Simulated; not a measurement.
# Collinear magnetic orders of NaNiO2

A self-consistent run ends on one state, which hangs on the start. Several orders of NaNiO2 are therefore started and their energies compared.

Program: an electronic-structure code. Level of theory: PBEsol with U = 6 eV on Ni d; plane-wave spin-polarised DFT, collinear, PAW, self-consistent single point; PAW set soft_1. Results are calculated unless marked as measured.

The experiments to compare with:

“Ordering and Spin Waves in NaNiO2 : A Stacked Quantum Ferromagnet” (2004, arxiv:cond-mat/0409727) reports for NaNiO2, monoclinic Jahn-Teller distorted layered structure, by neutron diffraction (30 g polycrystalline, solid-state synthesis in O2): moment (ordered moment per Ni, approximate) about 1 μB [only stated as consistent with modelling of very weak magnetic Bragg peaks; no refined …].

### Step 1. Set-up

Symmetry: C2/m, No. 12, monoclinic system. Conventional cell: a = 5.330 Å, b = 2.860 Å, c = 5.590 Å, α = 90.00°, β = 110.50°, γ = 90.00°. Na has 6 O at 2.29 to 2.34 Å nearest. Nearest to Ni lie 6 O at 1.95 to 2.17 Å. Nearest to O lie 3 Ni at 1.95 to 2.17 Å and 3 Na at 2.29 to 2.34 Å. Farther neighbours and most contacts between anions are not listed.

### Step 2. Start 1: ferro +

A self-consistent run from these starting moments shows which magnetic state they lead to.

All moments start parallel, the simplest order.

Input file input.yaml:

```yaml
crystal:
  lattice:
    - [2.665, -1.43, 0.0]
    - [2.665, 1.43, 0.0]
    - [-1.9576592612, 0.0, 5.2359975379]
  atoms:
    - { symbol: Na, position: [0.5, 0.5, 0.5] }
    - { symbol: Ni, position: [0.0, 0.0, 0.0], spin: 2.0 }
    - { symbol: O, position: [0.278, 0.278, 0.795] }
    - { symbol: O, position: [0.722, 0.722, 0.205] }
magnetization:
  spin_polarized: true
kpoints:
  mp_grid: { grid: [12, 12, 6] }
hamiltonian:
  xc: pbesol
  hubbard:
    sites: [{ species: Ni, l: d, u_eff: 6.0 }]
    projectors: ortho-atomic
  pseudopotentials: { kind: paw, paw: { folder: soft_1 }, xc_functional: pbe }
scf:
  occupations: { method: fermi_dirac, width: 0.05 }
checkpoint:
  write: ground.run
  compress: false
  write_wavefunctions: false
  write_every: 100000
```

Command:

```
dft run input.yaml --threads 4 --pin off --max-ram 8192MiB --backend cpu --events-out ev --progress --plain --runs-dir out
```

The runs that follow: order 2, typed as antiferro q=(0,1/2,0) +−; run 3 (antiferro q=(1/2,1/2,0) +−); order 4, typed as antiferro q=(1/2,1/2,1/2) +−; start 5: antiferro q=(0,0,1/2) +−; order 6, typed as ferro +; order 7, typed as antiferro q=(0,1/2,0) +−; the states side by side; check by the couplings. Settings of the main run: cutoff 420 eV, 12×12×6 k-mesh, Fermi-Dirac occupations, smearing width 0.05 eV, start orbitals atoms, PAW set soft 1.

**Question.** What will these runs give for the largest site moment in that state?

Of the runs that finished, the antiferromagnetic state from the start «antiferro q=(1/2,1/2,0) +−» lies lowest, with moments up to 1.13 μB, 1.3 meV a magnetic atom below the next, a ferromagnetic state. The two lowest states lie so close that the mesh, the functional or spin–orbit coupling could swap them. The moments on Ni change by no more than 4 % between the orders, so they keep their size.

```
lowest state found                : antiferromagnetic (started as antiferro q=(1/2,1/2,0) +−)
largest site moment in that state : 1.13 μB
net moment a cell in that state   : 0 μB
next state                        : ferromagnetic, 1.33 meV a magnetic atom higher
```

The couplings rank the orders otherwise than the self-consistent runs; why was not tested. These are free energies at a smearing of 0.05 eV.

Comparison with the measured values:

| quantity | measured | PBEsol with U = 6 eV on Ni d |
| --- | --- | --- |
| moment (Ni) (μB) | 1 | 1.13 (+12.9 %) |

Measured values from arxiv:cond-mat/0409727 (2004).

**Verdict.** The moment is off by +12.9 %. No cell relaxation is part of this session.

[Logs and program files are shortened in this print: banners, set-up blocks, solver, clock and traceback lines can be left out without a mark of their own.]

Wall times in the study that this comes from, which may hold more runs than are used here (PBEsol+U, spin-polarised, NaNiO2, cutoff 420 eV), all on 4 threads of Arm Neoverse V1, shared host:

| run | atoms | k-mesh | runs | wall time |
| --- | --- | --- | --- | --- |
| SCF | 4 | 12×12×6 | 2 | 12 to 18 s each |
| SCF | 8 | 12×6×6 | 2 | 48 to 50 s each |
| SCF | 8 | 6×12×6 | 1 | 13 s |
| SCF | 8 | 11×11×11 | 1 | 33 s |
| SCF | 8 | 12×12×3 | 1 | 30 s |
| SCF, exchange couplings and bands, from a saved state | 8 | 6×12×6 | 1 | 22 min |

Each time is that of one step. Some steps read the files of earlier runs, which need not all be listed here.

[Logs are printed without paths, hosts, clocks, repeated set-up lines and the standing remarks that a program may print on its own settings, such as how far it seeks lower states.]

[Hosts, paths, dates, database ids (printed as entryN), source tags and the programs' standing remarks are cut or masked in the printed files.]

[Where a cell is said to come from a database of computed structures, the database is the Materials Project.]
